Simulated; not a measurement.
# Charge state +1 of In_Al in AlN (P6_3mc)

Wanted: the geometry of In_Al at charge +1 in AlN (P6_3mc), and the states that it brings. We take a cell of 72 host atoms with 1 Al taken out and 1 In put in.

Program: an electronic-structure code. Level of theory: plane-wave PAW DFT, r2SCAN and HSE06; relaxation and single points of a defect supercell at fixed charge in a uniform background. Results are calculated unless marked as measured.

### Step 1. The starting structure

The cell holds 72 atoms: 35 Al, 36 N and 1 In. Its edges and angles: a = 9.320 Å, b = 9.320 Å, c = 9.956 Å, α = 90.0°, β = 90.0°, γ = 120.0°. It derives from AlN (space group P6_3mc). Nearest the centre at fractional (0.444, 0.556, 0.500): In34 at 0.00 Å, N11 at 1.89 Å, N43 at 1.89 Å, N35 at 1.89 Å, N40 at 1.90 Å, Al9 at 3.07 Å, Al13 at 3.07 Å, Al41 at 3.07 Å. The cell carries charge +1.

As a file:

```xyz
72
Lattice="9.3196 0.0000 0.0000 -4.6598 8.0710 0.0000 0.0000 0.0000 9.9565" Properties=species:S:1:pos:R:3 pbc="T T T"
Al    1.5533    0.8968    2.4852
Al    0.0000    1.7936    4.9743
N     1.5533    0.8968    4.3848
N     0.0000    1.7936    1.8957
Al    1.5533    0.8968    7.4634
Al    0.0000    1.7936    9.9525
N     1.5533    0.8968    9.3631
N     0.0000    1.7936    6.8739
Al    0.0000    3.5871    2.4852
Al   -1.5533    4.4839    4.9743
N     0.0000    3.5871    4.3848
N    -1.5533    4.4839    1.8957
Al    0.0000    3.5871    7.4634
Al   -1.5533    4.4839    9.9525
N     0.0000    3.5871    9.3631
N    -1.5533    4.4839    6.8739
Al   -1.5533    6.2774    2.4852
Al   -3.1065    7.1742    4.9743
N    -1.5533    6.2774    4.3848
N    -3.1065    7.1742    1.8957
Al   -1.5533    6.2774    7.4634
Al   -3.1065    7.1742    9.9525
N    -1.5533    6.2774    9.3631
N    -3.1065    7.1742    6.8739
Al    4.6598    0.8968    2.4852
Al    3.1065    1.7936    4.9743
N     4.6598    0.8968    4.3848
N     3.1065    1.7936    1.8957
Al    4.6598    0.8968    7.4634
Al    3.1065    1.7936    9.9525
N     4.6598    0.8968    9.3631
N     3.1065    1.7936    6.8739
Al    3.1065    3.5871    2.4852
In    1.5533    4.4839    4.9743
N     3.1065    3.5871    4.3848
N     1.5533    4.4839    1.8957
Al    3.1065    3.5871    7.4634
Al    1.5533    4.4839    9.9525
N     3.1065    3.5871    9.3631
N     1.5533    4.4839    6.8739
Al    1.5533    6.2774    2.4852
Al    0.0000    7.1742    4.9743
N     1.5533    6.2774    4.3848
N     0.0000    7.1742    1.8957
Al    1.5533    6.2774    7.4634
Al    0.0000    7.1742    9.9525
N     1.5533    6.2774    9.3631
N     0.0000    7.1742    6.8739
Al    7.7663    0.8968    2.4852
Al    6.2130    1.7936    4.9743
N     7.7663    0.8968    4.3848
N     6.2130    1.7936    1.8957
Al    7.7663    0.8968    7.4634
Al    6.2130    1.7936    9.9525
N     7.7663    0.8968    9.3631
N     6.2130    1.7936    6.8739
Al    6.2130    3.5871    2.4852
Al    4.6598    4.4839    4.9743
N     6.2130    3.5871    4.3848
N     4.6598    4.4839    1.8957
Al    6.2130    3.5871    7.4634
Al    4.6598    4.4839    9.9525
N     6.2130    3.5871    9.3631
N     4.6598    4.4839    6.8739
Al    4.6598    6.2774    2.4852
Al    3.1065    7.1742    4.9743
N     4.6598    6.2774    4.3848
N     3.1065    7.1742    1.8957
Al    4.6598    6.2774    7.4634
Al    3.1065    7.1742    9.9525
N     4.6598    6.2774    9.3631
N     3.1065    7.1742    6.8739
```

Known beforehand: the electronic dielectric constant, (4.49, 4.49, 4.72), and the static one, (8.15, 8.15, 9.65), computed on the host (DFPT, PBEsol, on the r2SCAN cell), and a cell off the functional's own equilibrium shifts the ionic part.

The cell's shortest repeat is 9.3 Å.

The run is spin-polarised, with the moment locked to 1 μB.

### Step 2. Relaxation, r2SCAN

Each atom starts 0.05 Å or so off its site in a random direction: a symmetric start keeps its symmetry, and would miss off-centre moves and Jahn–Teller distortions. Forces are taken at one point at (¼, ¼, ¼). The cell holds 1 electron fewer than the neutral one, with a uniform background that keeps it neutral on the whole. The electron count is odd, so at least one spin is unpaired; this run locks the moment at 1 μB.

File qp1_M1.relax/input.yaml:

```yaml
crystal:
  lattice:
    - [3.10652185, 3.0e-08, 0.0]
    - [-1.55326095, 2.69032682, 0.0]
    - [0.0, 0.0, 4.97823886]
  atoms:
    - { symbol: Al, position: [0.666667, 0.333333, 0.499203] }
    - { symbol: Al, position: [0.333333, 0.666667, 0.999203] }
    - { symbol: "N", position: [0.666667, 0.333333, 0.880797] }
    - { symbol: "N", position: [0.333333, 0.666667, 0.380797] }
  supercell: [3, 3, 2]
  defects: [{ substitution: { at: 33, symbol: In } }]
total_charge: 1
basis:
  ecutwfc: 500
  xc_grid: 2
hamiltonian:
  xc: r2scan
  pseudopotentials: { kind: paw, paw: { folder: soft_1 } }
kpoints:
  mp_grid: { grid: [1, 1, 1], shift: [0.25, 0.25, 0.25] }
magnetization:
  spin_polarized: true
  initial_magnetization: 1
  spin_locking: { lock_magnetization: hard }
scf:
  occupations: { method: fixed }
  max_iter: 100
output:
  forces: true
  charged_corrections:
    epsilon: [4.49, 4.49, 4.72]
    static_epsilon: [8.15, 8.15, 9.65]
    defect_position: [0.444444, 0.555556, 0.499602]
relax:
  f_tol: 0.02
  max_steps: 60
  random_displacement: { amplitude: 0.05, seed: 5756 }
checkpoint:
  write: "../qp1_M1.relax.run"
  compress: false
  write_wavefunctions: true
  write_every: 100000
```

Launch:

```
$ dft run input.yaml --threads 8 --pin off --max-ram 18841MiB --backend cpu --events-out ev --progress --plain --runs-dir out
```

Numbers of over 12 decimals in the logs are rounded to 6 here.

What it wrote:

```text
[... repeated set-up lines and file paths are left out, and long positions are rounded to six places ...]
Warning: This run holds its total moment fixed (magnetization.spin_locking.lock_magnetization: hard) and mixes its density by anderson or broyden (scf.mixing.algorithm, typed or taken by auto). [...]
Engine: dft, aarch64-unknown-linux-gnu
Pseudopotentials: kind: paw
Pseudopotential: Al, paw, valence charge 3, recommended cutoff 500 eV (meta_gga), soft_1/Al.paw
Pseudopotential: N, paw, valence charge 5, recommended cutoff 500 eV (meta_gga), soft_1/N.paw
Pseudopotential: In, paw, valence charge 13, recommended cutoff 500 eV (meta_gga), soft_1/In.paw
Functional definition: r2SCAN
  parameter k0 = 0.174
  parameter k1 = 0.065
  parameter a1 = 4.9479
  exchange = r2scan_x(k0 = k0, k1 = k1, a1 = a1)
  correlation = r2scan_c
Crystal: 72 atoms, lattice volume = 748.907 Å³
Basis set: ecut = 500 eV, 18913 PW (Γ), exchange–correlation on 144×144×150 points (8 copies of the dense FFT grid, shifted against one another)
Bands: 221, of which v1, the nominal top of the filled ones, is band 149 counted from 1 (148 counted from 0)
Symmetry: 1 space group operations
k-points: 1
Non-local potential: Al, projectors of the file, l = 0: 2, l = 1: 2, l = 2: 1
Non-local potential: N, projectors of the file, l = 0: 2, l = 1: 2, l = 2: 1
Non-local potential: In, projectors of the file, l = 0: 2, l = 1: 2, l = 2: 2, l = 3: 1
PAW form: soft (Blöchl's): semilocal exchange-correlation on the pseudo side does not see the compensation charge
PAW frozen core: Al, regenerated for the run's functional (the file was generated under x = pbe(κ = 0.804, μ = 0.219515), c = pbe(β = 0.066725))
PAW frozen core: N, regenerated for the run's functional (the file was generated under x = pbe(κ = 0.804, μ = 0.219515), c = pbe(β = 0.066725))
PAW frozen core: In, regenerated for the run's functional (the file was generated under x = pbe(κ = 0.804, μ = 0.219515), c = pbe(β = 0.066725))
PAW one-centre angular grid: Al, 302 points (default); XC on 160 Gauss nodes
PAW one-centre angular grid: N, 302 points (default); XC on 160 Gauss nodes
PAW one-centre angular grid: In, 590 points (default); XC on 160 Gauss nodes
Initial density: superposition of atomic densities (chi_scale 0.1, normalization cell, long waves kept (reshape's long-wave potential 0.24 eV rms))
Starting moments: Σ|m| = 1 μB on 72 of 72 sites
Initial wavefunctions: pseudopotential atomic-orbital guess
Functional: x = r2scan, c = r2scan; τ floored in thin density (d = 2e-4 eV/Å³)
SCF iter   1: F=—  HF=-38536.357892 eV  |F-HF|=—  |Δ(HF+E_count)|=         —  Δρ=6.92e-2 (↑6.92e-2 ↓6.82e-2)  dr2=1.74e2  dr2_τ=4.94e0  dr2_m=6.91e-2  M=1.000 μB ∫|m|=1.004 μB  β_m=1.20  ethr=3.10e-3  ⟨swp⟩=5.0  Hψ=1516  notcnv=0  defer=132
preconditioner: auto → Resta (q_TF=auto, 2.339 Å⁻¹)  ε∞=3.3  [insulator: Δε(μ)=0.159 eV  Ē_g=15.531 eV  n_scr=162 (ndim 8)  ℏωp=23.4 eV  f_vac=0.000  ε∞_Penn≈3.3]
spin=Collinear: Resta preconditioning applied to the charge; magnetization (m = ρ↑ − ρ↓) channel mixes plain (no charge-response kernel on spin).
SCF iter   2: F=—  HF=-38501.016208 eV  |F-HF|=—  |Δ(HF+E_count)|=    3.53e1  Δρ=3.55e-2 (↑3.55e-2 ↓3.53e-2)  dr2=4.71e1  dr2_τ=3.88e-1  dr2_m=5.99e-3  M=1.000 μB ∫|m|=1.147 μB  β_m=1.20  ethr=3.10e-3  ⟨swp⟩=3.0  Hψ=769  notcnv=0  defer=139  κ⁻¹=1.0e0(r=1)
SCF iter   3: F=—  HF=-38496.174766 eV  |F-HF|=—  |Δ(HF+E_count)|=    4.84e0  Δρ=1.82e-2 (↑1.76e-2 ↓1.82e-2)  dr2=6.12e0  dr2_τ=6.48e-2  dr2_m=3.67e-2  M=1.000 μB ∫|m|=1.218 μB  β_m=1.20  ethr=3.10e-3  ⟨swp⟩=3.0  Hψ=849  notcnv=0  defer=138  κ⁻¹=6.4e-2(r=2)
SCF iter   4: F=—  HF=-38496.731719 eV  |F-HF|=—  |Δ(HF+E_count)|=   5.57e-1  Δρ=1.23e-2 (↑1.23e-2 ↓1.22e-2)  dr2=2.34e0  dr2_τ=3.31e-2  dr2_m=1.53e-3  M=1.000 μB ∫|m|=1.184 μB  β_m=1.20  ethr=2.06e-3  ⟨swp⟩=2.5  Hψ=514  notcnv=0  defer=138  κ⁻¹=7.7e-3(r=3)
SCF iter   5: F=—  HF=-38496.964212 eV  |F-HF|=—  |Δ(HF+E_count)|=   2.32e-1  Δρ=7.39e-3 (↑2.62e-3 ↓7.39e-3)  dr2=8.83e-1  dr2_τ=1.39e-2  dr2_m=8.02e-2  M=1.000 μB ∫|m|=1.250 μB  β_m=1.20  ethr=7.89e-4  ⟨swp⟩=3.5  Hψ=576  notcnv=0  defer=140  κ⁻¹=1.8e-3(r=4)
SCF iter   6: F=—  HF=-38496.948051 eV  |F-HF|=—  |Δ(HF+E_count)|=   1.62e-2  Δρ=5.27e-3 (↑2.41e-3 ↓5.27e-3)  dr2=5.17e-1  dr2_τ=5.83e-3  dr2_m=3.04e-2  M=1.000 μB ∫|m|=1.205 μB  β_m=1.20  ethr=2.97e-4  ⟨swp⟩=1.5  Hψ=308  notcnv=0  defer=139  κ⁻¹=3.8e-4(r=5)
SCF iter   7: F=—  HF=-38496.938847 eV  |F-HF|=—  |Δ(HF+E_count)|=   9.20e-3  Δρ=1.88e-3 (↑8.22e-4 ↓1.88e-3)  dr2=5.87e-2  dr2_τ=9.43e-4  dr2_m=5.53e-3  M=1.000 μB ∫|m|=1.176 μB  β_m=1.20  ethr=1.74e-4  ⟨swp⟩=3.5  Hψ=645  notcnv=0  defer=141  κ⁻¹=1.8e-5(r=6)
SCF iter   8: F=—  HF=-38496.937523 eV  |F-HF|=—  |Δ(HF+E_count)|=   1.32e-3  Δρ=6.48e-4 (↑5.82e-4 ↓6.48e-4)  dr2=6.52e-3  dr2_τ=1.33e-4  dr2_m=2.29e-4  M=1.000 μB ∫|m|=1.170 μB  β_m=1.20  ethr=1.98e-5  ⟨swp⟩=3.0  Hψ=428  notcnv=0  defer=141  κ⁻¹=1.8e-5(r=7)
SCF iter   9: F=—  HF=-38496.937795 eV  |F-HF|=—  |Δ(HF+E_count)|=   2.71e-4  Δρ=5.29e-4 (↑3.74e-4 ↓5.29e-4)  dr2=4.10e-3  dr2_τ=6.60e-5  dr2_m=2.32e-4  M=1.000 μB ∫|m|=1.172 μB  β_m=1.20  ethr=2.20e-6  ⟨swp⟩=2.5  Hψ=593  notcnv=0  defer=141  κ⁻¹=9.7e-6(r=8)
SCF iter  10: F=—  HF=-38496.937984 eV  |F-HF|=—  |Δ(HF+E_count)|=   1.90e-4  Δρ=2.06e-4 (↑1.97e-4 ↓2.06e-4)  dr2=6.07e-4  dr2_τ=1.40e-5  dr2_m=2.33e-5  M=1.000 μB ∫|m|=1.172 μB  β_m=1.20  ethr=1.38e-6  ⟨swp⟩=2.5  Hψ=606  notcnv=0  defer=141  κ⁻¹=1.2e-5(r=8)
SCF iter  11: F=—  HF=-38496.938174 eV  |F-HF|=—  |Δ(HF+E_count)|=   1.89e-4  Δρ=8.82e-5 (↑7.13e-5 ↓8.82e-5)  dr2=1.48e-4  dr2_τ=2.02e-6  dr2_m=8.34e-6  M=1.000 μB ∫|m|=1.172 μB  β_m=1.20  ethr=2.04e-7  ⟨swp⟩=3.0  Hψ=606  notcnv=0  defer=141  κ⁻¹=2.4e-5(r=8)
SCF iter  12: F=—  HF=-38496.938204 eV  |F-HF|=—  |Δ(HF+E_count)|=   3.02e-5  Δρ=4.86e-5 (↑3.32e-5 ↓4.86e-5)  dr2=5.19e-5  dr2_τ=6.97e-7  dr2_m=2.42e-6  M=1.000 μB ∫|m|=1.172 μB  β_m=1.20  ethr=5.00e-8  ⟨swp⟩=2.5  Hψ=615  notcnv=0  defer=141  κ⁻¹=7.9e-6(r=8)
SCF iter  13: F=—  HF=-38496.938203 eV  |F-HF|=—  |Δ(HF+E_count)|=   1.04e-6  Δρ=2.30e-5 (↑1.71e-5 ↓2.30e-5)  dr2=8.21e-6  dr2_τ=1.69e-7  dr2_m=4.76e-7  M=1.000 μB ∫|m|=1.172 μB  β_m=1.20  ethr=3.37e-9  ⟨swp⟩=1.5  Hψ=1066  notcnv=0  κ⁻¹=4.7e-6(r=8)
SCF iter  14: F=—  HF=-38496.938202 eV  |F-HF|=—  |Δ(HF+E_count)|=   9.14e-7  Δρ=1.31e-5 (↑1.11e-5 ↓1.31e-5)  dr2=2.47e-6  dr2_τ=5.32e-8  dr2_m=1.24e-7  M=1.000 μB ∫|m|=1.172 μB  β_m=1.20  ethr=2.77e-9  ⟨swp⟩=3.0  Hψ=1007  notcnv=0  κ⁻¹=9.5e-7(r=8)
[...]
SCF iter   3: F=—  HF=-38501.196708 eV  |F-HF|=—  |Δ(HF+E_count)|=   5.14e-4  Δρ=2.32e-5 (↑2.19e-5 ↓2.32e-5)  dr2=9.15e-6  dr2_τ=2.99e-7  dr2_m=8.80e-7  M=1.000 μB ∫|m|=1.180 μB  β_m=1.20  ethr=1.92e-8  ⟨swp⟩=2.0  Hψ=569  notcnv=0  defer=132  κ⁻¹=2.3e-1(r=2)
SCF iter   4: F=—  HF=-38501.196710 eV  |F-HF|=—  |Δ(HF+E_count)|=   1.90e-6  Δρ=1.44e-5 (↑1.31e-5 ↓1.44e-5)  dr2=4.70e-6  dr2_τ=3.39e-8  dr2_m=8.29e-8  M=1.000 μB ∫|m|=1.180 μB  β_m=1.20  ethr=3.08e-9  ⟨swp⟩=2.0  Hψ=495  notcnv=0  defer=132  κ⁻¹=1.4e-2(r=3)
SCF iter   5: F=—  HF=-38501.196710 eV  |F-HF|=—  |Δ(HF+E_count)|=   1.21e-8  Δρ=9.24e-6 (↑5.58e-6 ↓9.24e-6)  dr2=1.32e-6  dr2_τ=2.02e-8  dr2_m=1.09e-7  M=1.000 μB ∫|m|=1.180 μB  β_m=1.20  ethr=1.58e-9  ⟨swp⟩=2.0  Hψ=603  notcnv=0  defer=132  κ⁻¹=3.0e-3(r=4)
SCF iter   6: F=—  HF=-38501.196710 eV  |F-HF|=—  |Δ(HF+E_count)|=   8.59e-8  Δρ=2.89e-6 (↑2.59e-6 ↓2.89e-6)  dr2=1.69e-7  dr2_τ=1.43e-9  dr2_m=2.86e-9  M=1.000 μB ∫|m|=1.180 μB  β_m=1.20  ethr=4.43e-10  ⟨swp⟩=2.0  Hψ=603  notcnv=0  defer=132  κ⁻¹=4.5e-4(r=5)
SCF iter   7: F=—  HF=-38501.196710 eV  |F-HF|=—  |Δ(HF+E_count)|=   2.13e-8  Δρ=1.42e-6 (↑1.24e-6 ↓1.42e-6)  dr2=3.57e-8  dr2_τ=3.60e-10  dr2_m=1.17e-9  M=1.000 μB ∫|m|=1.180 μB  β_m=1.20  ethr=3.37e-11  ⟨swp⟩=3.0  Hψ=1040  notcnv=0  κ⁻¹=1.1e-4(r=6)
SCF iter   8: F=-38501.196710 eV  HF=-38501.196710 eV  |F-HF|=1.62e-9  |Δ(HF+E_count)|=   3.75e-9  Δρ=5.02e-7 (↑4.97e-7 ↓5.02e-7)  dr2=4.70e-9  dr2_τ=6.25e-11  dr2_m=1.05e-10  M=1.000 μB ∫|m|=1.180 μB  ethr=1.20e-11  ⟨swp⟩=3.0  Hψ=929  notcnv=0
SCF 6 converged in 8 iterations: F = -38501.196710 eV  dr2 = 4.70e-9
relax step   6: F+E_penalty+E_count = -38501.19671015 eV  Δ(F+E_penalty+E_count) = -7.703e-5 eV  max|allowed force component| = 8.274e-3 eV/Å  Δτ_max = 0.0013 Å  (8 SCF iters, accepted)
NSCF: frozen V_eff on 1 k-points
the band table was solved once a step of the walk had ended and its energy, with any forces and stress, was formed, with the checks that follow a solve (2448 applications of the Hamiltonian). They found nothing against the state; [...]
iter 1 solved again at ethr=1.57e-12 eV; its pass at ethr=3.10e-3 eV (dr2=4.67e-9 eV) is discarded
SCF iter   1: F=—  HF=-38501.196710 eV  |F-HF|=—  |Δ(HF+E_count)|=         —  Δρ=5.02e-7 (↑4.97e-7 ↓5.02e-7)  dr2=4.67e-9  dr2_τ=6.25e-11  dr2_m=1.05e-10  M=1.000 μB ∫|m|=1.180 μB  β_m=1.20  ethr=1.57e-12  ⟨swp⟩=2.0  Hψ=1528  notcnv=0
SCF iter   2: F=-38501.196710 eV  HF=-38501.196710 eV  |F-HF|=1.31e-9  |Δ(HF+E_count)|=   1.09e-9  Δρ=3.57e-7 (↑3.51e-7 ↓3.57e-7)  dr2=2.31e-9  dr2_τ=2.36e-11  dr2_m=1.16e-11  M=1.000 μB ∫|m|=1.180 μB  ethr=1.57e-12  ⟨swp⟩=2.0  Hψ=741  notcnv=0
SCF 7 converged in 2 iterations: F = -38501.196710 eV  dr2 = 2.31e-9
NSCF: frozen V_eff on 1 k-points
the band table was solved once a step of the walk had ended and its energy, with any forces and stress, was formed, with the checks that follow a solve (1584 applications of the Hamiltonian). They found nothing against the state; [...]
SCF converged after 2 iterations
Stability not checked: this state was not tested for a lower state beside it, because the mixer in use, unlike msr1, does not test its closes by its own steps (another_mixer; see scf.mixing.algorithm and scf.lower_state_search)
Magnetization: 1.0000 μB (149.0000 up, 148.0000 down)
Absolute magnetization: 1.1840 μB (∫|ρ↑−ρ↓|, with the PAW one-centre terms)
Spin contamination: 0.0025 ħ² per cell (⟨S²⟩ above its minimum at these occupations)
Per-site moments (μB) at R_I (Å): [(0.000185039, 0.776524), (4.7072744871695566e-5, 0.765497), (0.011510, 0.777846), [... 69 left out ...]
Free energy (F): -38501.196710 eV
Harris-Foulkes:  -38501.196710 eV  (|F-HF|=1.31e-9)
Internal energy: -38501.196710 eV  (E = F + TS)
E sigma→0 (E₀):  -38501.196710 eV
Fermi energy:    6.861946 (↑ 6.861946, ↓ 6.861035) eV
--- Per-component energies (eV) ---
  E_band       = 403.012251
  E_kinetic    = 5867.659811
  E_local      = -8956.236389  (includes V_loc(G=0)·N_el)
  E_nonlocal   = 1891.767000
  E_hartree    = 3418.752195
  E_xc         = -3554.587066
  E_vxc        = -4294.812102  (∫ρ·V_xc dr)
  E_paw        = -25542.700686  (= ΣΔE_a)
  E_vpaw       = -1173.640324  (= ΣTr[D̂ρ^β])
  E_aug_tail   = 0.000264  (compensation charges beyond the density's cutoff)
  E_vtau       = 230.769640  (kinetic-family band-sum trace: ∫τ·v_τ [+ j·A + Jᵃ·Aᵃ] dr)
  E_ewald      = -11623.649273
  E_core_change = -2.202567  (= ΣΔE_core)
  E_smearing   = -0.000000  (= −TS)
  E_closure    = 0.000000  (closes the sum)
  E_deformation_potential = 17.464263  (in the stress; not in F)
  Σ components = -38501.196710   (vs F -38501.196710, Δ=0.00e0)
--- Forces (eV/Å), atoms counted from 1 ---
  atom   1  Al     0.00113135    -0.00149135    -0.00039443
  atom   2  Al     0.00043446     0.00046537     0.00075404
  [... 6 atoms left out ...]
  atom   9  Al     0.00080264    -0.00004213    -0.00229514
  [... 1 atom left out ...]
  atom  11  N     -0.00122524    -0.00127201     0.00183247
  [... 1 atom left out ...]
  atom  13  Al    -0.00060523    -0.00032491    -0.00168494
  [... 19 atoms left out ...]
  atom  33  Al     0.00249676    -0.00042189    -0.00114825
  atom  34  In    -0.00002637     0.00034819    -0.00870058
  atom  35  N     -0.00152597     0.00081953     0.00113316
  [... 4 atoms left out ...]
  atom  40  N     -0.00071213    -0.00045536     0.00680840
  atom  41  Al     0.00087223     0.00184199    -0.00089126
  [... 1 atom left out ...]
  atom  43  N      0.00055892    -0.00058320     0.00072633
  [... 1 atom left out ...]
  atom  45  Al     0.00028760     0.00105228    -0.00201413
  [... 27 atoms left out ...]
  max |Σ_I F_I| component: 3.07e-2 eV/Å
--- Charged-cell corrections in eV (Makov–Payne, q = +1.000 e, ε = [8.150, 8.150, 9.650]) ---
  F (periodic)     = -38501.196710  (uncorrected; the corrections below are reported, never added to it)
  E_corr1          = +0.262777  (monopole, q²α_M/2ε̄L, of the cell on which ε is isotropic)
  F Makov-Payne    = -38500.933933  (F + E_corr1; no measured alignment; for a localised charge, not one spread in a band: unchecked)
  no potential alignment in this run, which stands beside a crystal: run the host's input off dft write-host-input, and read the two finished runs by dft place-levels (neither reads a slab, a wire or a sheet, whose cell leaves a vacuum)
--- Band table (eV) ---
  k-point 0 ↑: bands = ["-8.6151", "-8.3578", "-8.2736", "-8.1913", [... 213 left out ...] "18.0043", "18.1197", "18.1659", "18.1884"]
  k-point 0 ↓: bands = ["-8.5639", "-8.2822", "-8.2373", "-8.1364", [... 213 left out ...] "18.0167", "18.1346", "18.1804", "18.2081"]
--- Relaxed structure (6 steps of the walk, 6 accepted, 0 SCFs on fresh bases) ---
  F+E_penalty+E_count = -38501.19671015 eV   max|allowed force component| = 8.274e-3 eV/Å
  atoms:
    - { symbol: Al, position: [0.222329, 0.110570, 0.249193] }
    - { symbol: Al, position: [0.107446, 0.218122, 0.499517] }
    [... 6 atoms left out ...]
    - { symbol: Al, position: [0.218234, 0.441908, 0.245324] }
    [... 1 atom left out ...]
    - { symbol: N, position: [0.199965, 0.432821, 0.434271] }
    [... 1 atom left out ...]
    - { symbol: Al, position: [0.216950, 0.441369, 0.753867] }
    [... 19 atoms left out ...]
    - { symbol: Al, position: [0.557380, 0.442111, 0.245179] }
    - { symbol: In, position: [0.444380, 0.555916, 0.497502] }
    - { symbol: N, position: [0.566814, 0.433749, 0.434536] }
    [... 4 atoms left out ...]
    - { symbol: N, position: [0.445355, 0.555534, 0.712871] }
    - { symbol: Al, position: [0.557979, 0.781454, 0.244960] }
    [... 1 atom left out ...]
    - { symbol: N, position: [0.567827, 0.800946, 0.434427] }
    [... 1 atom left out ...]
    - { symbol: Al, position: [0.558973, 0.783230, 0.754544] }
    [... 27 atoms left out ...]
```

The job ended after 93 s (8 threads of Arm Neoverse V2, shared host; peak memory 2.8 GiB).

The steps of the relaxation:

| step | energy less that of the first step (eV) | largest force component (eV/Å) |
| --- | --- | --- |
| 1 | 0.0000 | 8.5160 |
| 2 | -3.4815 | 2.1397 |
| 3 | -4.2481 | 0.1572 |
| 4 | -4.2578 | 0.0398 |
| 5 | -4.2584 | 0.0237 |
| 6 | -4.2585 | 0.0083 |

The atoms that moved most (Å, from the sites as typed, ahead of the random displacement, the mean shift of all atoms taken out):

```csv
atom,dx,dy,dz,length
N40,0.004,0.001,0.225,0.225
N43,0.002,0.188,-0.059,0.197
N11,-0.158,-0.093,-0.060,0.193
N35,0.150,-0.086,-0.057,0.182
Al45,0.002,0.045,0.050,0.067
Al37,0.039,-0.024,0.047,0.065
Al13,-0.039,-0.024,0.043,0.063
Al9,-0.030,-0.020,-0.042,0.055
```

The largest force component ends at 0.0083 eV/Å, within the tolerance of 0.02 eV/Å. The energy fell by 4.26 eV, counted from the randomly displaced start.

Neighbours of In34 at the end:

| atom | distance (Å) |
| --- | --- |
| N11 | 2.071 |
| N35 | 2.071 |
| N43 | 2.075 |
| N40 | 2.144 |
| N36 | 3.032 |
| Al9 | 3.104 |
| Al41 | 3.104 |
| Al33 | 3.108 |
| Al10 | 3.137 |
| Al42 | 3.139 |
| Al13 | 3.144 |
| Al2 | 3.144 |
| Al66 | 3.148 |
| Al58 | 3.149 |
| Al45 | 3.149 |
| Al26 | 3.150 |

(Continued in part 2 of 2.)

[Logs are printed without paths, hosts, clocks, repeated set-up lines and the standing remarks that a program may print on its own settings, such as how far it seeks lower states.]

[Hosts, paths, dates, database ids (printed as entryN), source tags and the programs' standing remarks are cut or masked in the printed files.]

[A defect's name tells the site on which it was built; relaxed atoms can leave that site.]

[For some hosts the program warned that the k-mesh of the response run may be too coarse for force constants and the static dielectric constant; such warnings are not shown here.]
